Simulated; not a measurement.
## TlCl (Pm-3m): heat capacity C_V against temperature, fitted and tested on a withheld row

The database entry behind the starting cell differs from later determinations by our own check (0.1 to 0.3 % short, probably kX units), so it need not match the best structure at ambient conditions.

System: TlCl (Pm-3m), 1 Tl and 1 Cl in the cell. Cell as run: a = 3.694, b = 3.694, c = 3.694 Å, angles 90.0, 90.0, 90.0°, 2 atoms. From the study “TlCl (Pm-3m): from the cell to its phonons”.

Method: DFT LDA, scalar-relativistic, plane waves, PAW; PAW set soft_1. Settings shared by all rows: cutoff 420 eV, 12×12×12 k-mesh, 4×4×4 q-mesh, fixed occupations, PAW set soft 1. Without the field, the optical modes at Γ form one degenerate level at 64 cm⁻¹. With the macroscopic field of the longitudinal modes the top of the zone-centre spectrum lies at 168 cm⁻¹, against 64 cm⁻¹ without it. Spin-orbit coupling is left out, which can matter for the heavy elements here. These are harmonic frequencies at zero temperature: anharmonic shifts, linewidths and thermal expansion are left out.

Harmonic thermodynamic functions per atom, from the density of states. Interpolated from a 4×4×4 q mesh.

Computed values, one withheld:

```csv
temperature (K),heat capacity C_V (J/mol-atom/K)
0,0.00
50,16.55
100,21.97
200,?
300,24.57
400,24.73
500,24.80
600,24.85
700,24.87
800,24.89
900,24.90
1000,24.91
```

**Question.** Choose a law, fit it, and give the withheld heat capacity C_V (temperature = 200 K).

**Law.** At high temperature the harmonic heat capacity approaches 3R as C_V = 3R (1 − Θ²/20T² + b/T⁴), a parabola in 1/T², with Θ the second-moment Debye temperature. Only rows above 0.85 × 3R are used. In symbols, C_V = c0 + c1 w + c2 w², w = 10⁴/T², with heat capacity C_V in J/mol-atom/K.

**Fit.** Least squares on 9 rows gives c0 = 24.9417, c1 = -3.4094 and c2 = 0.43773.

```csv
temperature (K),w,computed,fit,computed − fit
100,1,21.97,21.970,0.000
300,0.11111,24.57,24.568,0.002
400,0.0625,24.73,24.730,0.000
500,0.04,24.80,24.806,-0.006
600,0.027778,24.85,24.847,0.003
700,0.020408,24.87,24.872,-0.002
800,0.015625,24.89,24.889,0.001
900,0.012346,24.90,24.900,0.000
1000,0.01,24.91,24.908,0.002
```

The intercept, 24.94, stands against 3R = 24.94 J/(mol K). From the linear term, Θ = √(−20 × 10⁴ c1 / c0) = 165 K.

**Prediction.** At temperature = 200 K, w = 0.25, so the law predicts 24.117 J/mol-atom/K. The computed value is 24.11 J/mol-atom/K, within one unit of its last digit of the prediction. The row lies between fitted rows, so this is an interpolation. The miss is of the size of the rounding of the printed values.

Cost of the run (DFPT phonons, LDA, TlCl, 2 atoms, k-mesh 12×12×12, cutoff 420 eV, q-mesh 4×4×4): 3.5 min of wall time on 4 threads of Arm Neoverse V2, shared host.

[Logs are printed without paths, hosts, clocks, repeated set-up lines and the standing remarks that a program may print on its own settings, such as how far it seeks lower states.]

[Hosts, paths, dates, database ids (printed as entryN), source tags and the programs' standing remarks are cut or masked in the printed files.]
